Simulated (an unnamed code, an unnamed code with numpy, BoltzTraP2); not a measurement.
## SrAlSiH: electron mobility, acoustic against temperature, fitted and tested on a withheld row

System: SrAlSiH, 1 Sr, 1 Al, 1 Si and 1 H in the cell, space group P3m1. Cell as run: a = 4.173, b = 4.173, c = 4.721 Å, angles 90.0, 90.0, 120.0°, 4 atoms. From the study “What limits the mobility in SrAlSiH”.

Method: DFT LDA, scalar-relativistic, plane waves, PAW (unnamed code). Settings shared by all rows: cutoff 420 eV. The relaxation-time mobilities include in-scattering, computed again from the inputs after a first pass without it. The continuum model cannot tell whether a carrier traps itself on a few atoms, as holes do in many halides and oxides. Two models stand side by side: the polaron model dresses the carrier and counts polar modes alone, while the relaxation-time model keeps the bare mass and adds acoustic and impurity scattering, so their mobilities need not agree. Hellwarth's formula also reads low where kT is well under the phonon energy, by about 3kT/2ħω. These are closed-form models on parabolic, isotropic bands, good for trends.

Models at n = N_ionised = 1e16 cm^-3; no intervalley or optical deformation scattering.

The table, with one value held back:

| temperature (K) | electron mobility, acoustic (cm²/Vs) |
| --- | --- |
| 100 | 63900 |
| 150 | 34800 |
| 200 | 22600 |
| 300 | 12300 |
| 400 | ? |
| 500 | 5710 |
| 700 | 3450 |

Fit the rows given and predict the electron mobility, acoustic at temperature = 400 K.

**Law.** Phonon-limited mobilities often follow a power of the temperature over a limited range, a straight line of ln μ against ln T. Only rows from 200 K up are used. In symbols, ln μ = c0 + c1 ln T, with electron mobility, acoustic in cm²/Vs.

**Fit.** Least squares on 4 rows: the means are 5.94195 for ln T and 9.0598 for ln μ; the sums about the means are Sxx = 0.916402 and Sxy = -1.37518. So c1 = Sxy/Sxx = -1.5006 and c0 = 9.0598 − c1 × 5.94195 = 17.976.

| temperature (K) | ln T | ln μ | computed | fit | computed − fit |
| --- | --- | --- | --- | --- | --- |
| 200 | 5.2983 | 10.0257 | 22600 | 22592.4 | 7.6 |
| 300 | 5.7038 | 9.4174 | 12300 | 12294.1 | 5.9 |
| 500 | 6.2146 | 8.6500 | 5710 | 5712.3 | -2.3 |
| 700 | 6.5511 | 8.1461 | 3450 | 3447.6 | 2.4 |

The exponent is c1 = -1.5, so μ goes as T^-1.5 over this range. This recovers the T^(−3/2) law that the deformation-potential formula has built in.

**Prediction.** At temperature = 400 K, ln T = 5.9915, the fit gives ln μ = 8.9852, so the law predicts 7983.7 cm²/Vs. The computed value is 7980 cm²/Vs, 3.7 below the prediction (under 0.1 % of it). The row lies between fitted rows, so this is an interpolation.

Measured cost of this study's runs, whether or not they are used above (LDA, SrAlSiH, 4 atoms), all on 2 threads of Intel Xeon 6975P-C (Granite Rapids), shared host:

| program | run | k-mesh | cutoff | dense mesh | runs | wall time |
| --- | --- | --- | --- | --- | --- | --- |
| unnamed code | SCF | 6×6×4 | 420 eV | – | 1 | 2 s |
| unnamed code | cell relaxation | 12×12×8 | 420 eV | – | 2 | 25 to 29 s each |
| unnamed code | SCF, dense-mesh levels and bands, from a saved state | 12×12×8 | 420 eV | 18×18×12 | 1 | 12 s |
| unnamed code | SCF and states at listed k-points, from a saved state | 12×12×8 | 420 eV | – | 3 | 4.4 to 8.6 s each |
| BoltzTraP2 | BoltzTraP2 interpolation and integration | – | – | 18×18×12 | 1 | 4.2 s |
| unnamed code | relaxation of atoms and states at listed k-points | 9×9×6 | 420 eV | – | 6 | 9.7 to 23 s each |
| unnamed code | SCF | 9×9×6 | 420 eV | – | 1 | 11 s |
| unnamed code | DFPT phonons | 12×12×8 | 420 eV | – | 1 | 1.8 min |

[Hosts, paths, dates, database ids (printed as entryN), source tags and the programs' standing remarks are cut or masked in the printed files.]
